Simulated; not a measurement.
# The hydrogen on a lattice site H_O in In2Si2O7 (C2/m) at charge −1, part 2 of 2

One charge state (−1) of a hydrogen on a lattice site in In2Si2O7 (C2/m), run in a cell of 44 host atoms with 1 O taken out and 1 H put in.

Plane-wave PAW DFT, PBEsol; relaxation and single points of a defect supercell at fixed charge in a uniform background.

So far: The starting structure; Geometry, PBEsol.

## Step 3: Single point on the relaxed structure

Level of this step: plane-wave PAW DFT, PBEsol; single point of a charged defect supercell on the structure relaxed with PBEsol.

The relaxed structure is kept and the sampling changed to a 2×2×2 shifted mesh. This run also reports how far each state near the gap is spread.

The sampling is now a 2×2×2 shifted mesh.

The input, qm1.point/input.yaml:

```yaml
crystal:
  checkpoint: "../qm1.relax.run"
  host: checkpoint
total_charge: -1
basis:
  ecutwfc: 420
  xc_grid: 2
hamiltonian:
  xc: pbesol
kpoints:
  mp_grid: { grid: [2, 2, 2], shift: [0.5, 0.5, 0.5] }
scf:
  occupations: { method: fermi_dirac, width: 0.01 }
  max_iter: 100
output:
  forces: true
  eigenvalues: true
  charged_corrections:
    epsilon: [[3.69, 0.0, 0.05], [0.0, 3.5, 0.0], [0.05, 0.0, 3.36]]
    static_epsilon: [[11.04, 0.0, -1.11], [0.0, 8.85, 0.0], [-1.11, 0.0, 8.65]]
    defect_position: [0.569902, 0.648773, 0.585768]
  eigenstates: { localisation: true }
  populations: true
  band_densities: [{ bands: [v1, v1] }, { bands: [c1, c1] }]
  write_density: true
  write_potential: true
  volumetric_format: npy
  elf: true
checkpoint:
  read: "../qm1.relax.run"
  write: "../qm1.point.run"
  compress: false
  write_wavefunctions: false
  write_every: 100000
```

Started as:

```console
$ dft run input.yaml --threads 8 --pin off --max-ram 13189MiB --backend cpu --events-out ev --progress --plain --runs-dir out
```

Numbers of over 12 decimals in the logs are rounded to 6 here.

The program printed:

```text
[...]
crystal.checkpoint: the structure is that of <dir>, a `relax` run, at its step 18: its result, under pbesol at a charge of -1 e; 44 atoms read, 0 with a starting moment; crystal.structure_sha256 for this input is
[...]
Crystal: 44 atoms, lattice volume = 528.894 Å³
Basis set: ecut = 420 eV, 10349 PW (Γ), exchange–correlation on 144×100×150 points (8 copies of the dense FFT grid, shifted against one another)
Bands: 194, of which v1, the nominal top of the filled ones, is band 150 counted from 1 (149 counted from 0)
Symmetry: 1 space group operations
[...]
k-points: 4 of 8 (time reversal used)
[...]
iter 1 solved again at ethr=8.24e-6 eV; its pass at ethr=3.10e-3 eV (dr2=2.47e-2 eV) is discarded
[...]
SCF iter   8: F=-64351.763329 eV  HF=-64351.763329 eV  |F-HF|=1.97e-8  |Δ(HF+E_count)|=   1.07e-7  Δρ=3.02e-6  dr2=4.16e-8  ethr=3.33e-11  ⟨swp⟩=10.2  Hψ=4577  notcnv=0
SCF 1 converged in 8 iterations: F = -64351.763329 eV  dr2 = 4.16e-8
[...]
SCF converged after 8 iterations
Free energy (F): -64351.763329 eV
[...]
Internal energy: -64351.763329 eV  (E = F + TS)
E sigma→0 (E₀):  -64351.763329 eV
Fermi energy:    9.501393 eV
[...]
--- Forces (eV/Å), atoms counted from 1 ---
  atom   1  In     0.00122279    -0.00460412     0.00940306
  atom   2  In    -0.10856302     0.03683967     0.01289641
  [... 5 atoms left out ...]
  atom   8  In     0.15809486    -0.14593173     0.10374393
  [... 2 atoms left out ...]
  atom  11  Si    -0.01581529     0.02221856    -0.01073013
  [... 6 atoms left out ...]
  atom  18  O      0.11439732     0.12859628    -0.13013055
  atom  19  O     -0.00897250    -0.00020996     0.03798943
  [... 1 atom left out ...]
  atom  21  O     -0.01123369    -0.02243015     0.01203361
  [... 6 atoms left out ...]
  atom  28  H     -0.03316098     0.02025710    -0.04383015
  [... 6 atoms left out ...]
  atom  35  O     -0.01615390    -0.01639621     0.05120442
  [... 2 atoms left out ...]
  atom  38  O      0.01826358    -0.03567553     0.00863940
  [... 4 atoms left out ...]
  atom  43  O      0.00853699    -0.01038212     0.04359654
  [... 1 atom left out ...]
  max |Σ_I F_I| component: 1.33e-5 eV/Å
[...]
F Makov-Payne    = n/a  (the rows are of the electrons' constant alone; dft place-levels tells what screens the charge)
[...]
--- Band table (eV) ---
[...]
[... further k-points left out ...]
--- Löwdin populations: 44 sites ---
  site symbol       q [e]
     0     In     11.7942
     1     In     11.8428
  [... 5 atoms left out ...]
     7     In     12.5121
  [... 2 atoms left out ...]
    10     Si      2.5383
  [... 6 atoms left out ...]
    17      O      6.7682
    18      O      6.7601
  [... 1 atom left out ...]
    20      O      6.7491
  [... 6 atoms left out ...]
    27      H      1.1458
  [... 6 atoms left out ...]
    34      O      6.7690
  [... 2 atoms left out ...]
    37      O      6.7553
  [... 4 atoms left out ...]
    42      O      6.7655
  [... 1 atom left out ...]
  spilling = 0.007541 (of n_electrons = 300.000000)
--- Band densities, each state counted as filled ---
  window                                       electrons  max residual (eV)  cut levels
  bands: [v1, v1]                               2.000000             3.0e-9           0
  bands: [c1, c1]                               2.000000             1.6e-4           0
```

It took 27 s on 8 threads of Arm Neoverse N1, shared host; peak memory 2.3 GiB.

Reading the cycles: dr2 is the Hartree energy of the density residual (eV), the measure of convergence; HF is the Harris–Foulkes estimate of the energy, which meets the free energy F at convergence.

Under PBEsol at a 2×2×2 shifted mesh the largest force component on this structure is 0.16 eV/Å, so it isn't at rest in these settings.

States next to the filling edge at the first k-point, on the run's own zero (eigenstates.tsv). The participation number counts the atoms that a state is spread over, of 44; bands count from 0.

```
spin  band  energy (eV)  occupation  participation  largest share on  share
both   144        5.895        2.00           14.4               O32   0.19
both   145        5.948        2.00           17.7               O44   0.11
both   146        5.977        2.00           15.8               O23   0.12
both   147        6.066        2.00           14.0               O18   0.15
both   148        6.194        2.00            6.9               O40   0.28
both   149        8.925        2.00            6.5               In8   0.36
both   150        9.967        0.00           30.5               In8   0.08
both   151       10.639        0.00            9.4               In2   0.27
both   152       11.307        0.00           20.0               In6   0.13
both   153       11.453        0.00           16.0               In7   0.18
both   154       11.578        0.00           18.7               In1   0.14
```

Under PBEsol at the first k-point of a 2×2×2 shifted mesh, the highest filled state is spread over 6 of 44 atoms, and the lowest empty one, 1.04 eV above it, is spread over 31 of 44 atoms.

Löwdin populations of the atoms near the centre, and their excess over far atoms of the same element, which can also hold differences between inequivalent host sites (the log counts sites from 0):

```
atom  distance from the centre (Å)  electrons  excess
 H28                          0.60      1.146       -
Si11                          1.80      2.538   0.204
 In8                          2.00     12.512   0.714
 In2                          2.40     11.843   0.045
 O35                          2.55      6.769   0.009
 O21                          2.73      6.749  -0.011
 O38                          2.76      6.755  -0.004
 O18                          2.91      6.768   0.009
```

Smooth density of the highest filled band in the ac plane at fractional y = 0.649, through the centre, with atoms of In and Si and O within 0.45 Å of it.

Ten even steps from '0' (-0.15 × 1e-2 Å⁻³) to '9' (1.61 × 1e-2 Å⁻³), each cell a mean:
```
1100011111110000000000000011
1100111112211100000000111011
1110011100232111000000111111
1111111110023211100000001111
1111121112224432110111000011
1111112112345653211111000000
0111101101234565421111101100
1101110000112345543110001111
3521011000111123454311111111
2893100001111111245531111111
1254100000111111124653111111
1111100000011111113554211111
1110001111001111112344321111
1000011111100111111233321111
0000001100111011000112221111
1000100100011100001111111111
1100111011001110001353111111
1110011001111110000145210111
0011100000111100000012211000
0000111000010000000001111100
1111011000000011100000011110
1132100000000012421000000010
1112100100000001331000001111
1001001110000000111000000111
```
Columns run along a (9.9 Å), rows up along c (10.9 Å). Atoms in or near the plane, at fractional coordinates: In at (0.34, 0.35), In at (0.33, 0.86), Si at (0.90, 0.10), Si at (0.90, 0.60), O at (0.57, 0.09), O at (0.08, 0.08), O at (0.08, 0.57).

Smooth density of the lowest empty band in the ac plane at fractional y = 0.649, through the centre, with atoms of In and Si and O within 0.45 Å of it.

Ten even steps from '_' (-0.028 Å⁻³) to '@' (0.059 Å⁻³), each cell a mean:
```
------------====++==------------------------------------
----------========++++==--------------------------------
------------====____++##++==----------------------------
--------------++==__..**%%**==--------------------------
====----==++--==++**++**%%%%**==------------------------
--====----====--==**%%%%@@@@##++==----------------------
----====----------==++##%%%%##++==----------------------
----------------------==++++++++==----------------------
--====----------------------====------------------------
----====------------------------------------------------
----====------------------------------------------------
--------------------------------======------------------
------------======----------------======----------------
------------==========----------------------------------
------------====::::--====------------------------------
--------------==--....--++==----------------------------
----------==----====----==++==----------==--------------
------------------============--------------------------
----------------------==--------------------------------
--------------------------------------------------------
----==----------------------++**==----------------------
----++++--------------------==@@@@++--------------------
----====----------------------==****--------------------
----------------------------------==--------------------
```
Columns run along a (9.9 Å), rows up along c (10.9 Å). Atoms in or near the plane, at fractional coordinates: In at (0.34, 0.35), In at (0.33, 0.86), Si at (0.90, 0.10), Si at (0.90, 0.60), O at (0.57, 0.09), O at (0.08, 0.08), O at (0.08, 0.57).

Valence density in the ac plane at fractional y = 0.649, through the centre, with atoms of In and Si and O within 0.45 Å of it. It is the smooth field of the valence electrons, not physical close to the nuclei.

Ten steps, logarithmic in the rise over the least value, from '_' (0 e/Å³) to '@' (11 e/Å³), each cell a mean:
```
......::::--======--::::::......::----::..________......
..........--++####**==::::........::::....____________..
....::::::::==##@@@@##++::..____..::::::....____________
__..--======--++%%@@@@##==..____..::--====::..__________
__..::==++++==--==##%%##++::______..--++++++--..________
__....--==++++--::--======::..______..--++++==--..______
......::::--==--::......::....________..--====--::......
==--::......::::....____........________..::----::::::--
++****==::........________....::..________..::::....--==
++##%%**==..____....______....::::..________..::::..::==
==++####++--..................::::::..______..::::::::::
::--==++==--::....::::::........::::....______..::::::::
......::::--------::::::::..............________........
..........::==******==::::..............____________....
....::--::::==**%%@@%%++::........::----::..____________
__..--======--++%%@@@@%%==::____..::==++++--..__________
__..::==++++==--++##%%%%**--..____..--++**++--..________
__....::==++++--::--++**++--..______..--++**++--..______
::......::------::..::::----::..______..--====--::....::
====--......::::........--==++==::..____..::----::::----
**##**==::......______..::++####**--..____..::::....--==
++##%%**==..____....____..==##%%%%##--..____..::::..::==
--++**##++--..............::==##%%##++::..__..::::::::::
::::--====--::....::::::....::==++**++--..____....::::::
```
Columns run along a (9.9 Å), rows up along c (10.9 Å). Atoms in or near the plane, at fractional coordinates: In at (0.34, 0.35), In at (0.33, 0.86), Si at (0.90, 0.10), Si at (0.90, 0.60), O at (0.57, 0.09), O at (0.08, 0.08), O at (0.08, 0.57).

## Step 4: A series in potentials

The input, qm1.s0/input.yaml:

```yaml
crystal:
  checkpoint: "../qm1.relax.run"
  host: checkpoint
total_charge: -1
basis:
  ecutwfc: 420
  xc_grid: 2
hamiltonian:
  xc: pbesol
  pseudopotentials: { kind: paw, source: dft }
kpoints:
  mp_grid: { grid: [2, 2, 2], shift: [0.5, 0.5, 0.5] }
scf:
  occupations: { method: fermi_dirac, width: 0.01 }
  max_iter: 100
output:
  forces: true
  eigenvalues: true
  charged_corrections:
    epsilon: [[3.69, 0.0, 0.05], [0.0, 3.5, 0.0], [0.05, 0.0, 3.36]]
    static_epsilon: [[11.04, 0.0, -1.11], [0.0, 8.85, 0.0], [-1.11, 0.0, 8.65]]
    defect_position: [0.569902, 0.648773, 0.585768]
checkpoint:
  write: "../qm1.s0.run"
  compress: false
  write_wavefunctions: false
  write_every: 100000
```

Single points on the same structure, on Arm Neoverse N1, shared host:

```
        setting  threads  largest force (eV/Å)  SCF cycles     time  peak memory (GiB)
       hard PAW        8                 0.259          12     29 s                2.6
       hard PAW        8                 0.159          12     47 s                3.9
       hard PAW        8                 0.160          12     70 s                5.6
norm-conserving        8                 0.215          11     36 s                3.0
norm-conserving        8                 0.228          12     71 s                5.1
norm-conserving        8                 0.229          12  1.8 min                7.6
```

## Step 5: Outcome

- charge: −1
- total moment: none, the run has no spin polarisation
- energy gained in the first finished relaxation of this state as set up: 3.59 eV, from the randomly displaced start
- largest displacement from the ideal sites: 0.59 Å
- neighbours of H28: Si 1.47, O 2.40, O 2.42, In 2.47, O 2.50, In 2.56, O 2.60 Å
- move of H28 off its site: 0.59 Å
- highest filled state at the first k-point: spread over 6 of 44 atoms
- lowest empty state at the first k-point: 1.04 eV above it, spread over 31 of 44 atoms

**Reading.** At charge −1 the cell relaxes by 3.59 eV from its start (a figure that depends in part on that start) in its first finished relaxation; after the last one (PBEsol) atoms stand up to 0.59 Å from the ideal sites; at the first k-point the highest filled state is spread over 6 of 44 atoms and the lowest empty one lies 1.04 eV above it. The energy fell by 3.593 eV from the randomly displaced start; against the sites as typed, H28 ends farthest off, by 0.59 Å, once the mean shift is taken out. What this leaves open: the images are only 7.3 Å apart; PBEsol makes the gap too small and tends to spread out bound carriers; spin–orbit coupling, which can matter with heavy atoms, is left out; force components of up to 0.16 eV/Å remain in a run at the final settings.

[Logs are printed without paths, hosts, clocks, repeated set-up lines and the standing remarks that a program may print on its own settings, such as how far it seeks lower states.]

[Hosts, paths, dates, database ids (printed as entryN), source tags and the programs' standing remarks are cut or masked in the printed files.]

[A defect's name tells the site on which it was built; relaxed atoms can leave that site.]

[For some hosts the program warned that the k-mesh of the response run may be too coarse for force constants and the static dielectric constant; such warnings are not shown here.]
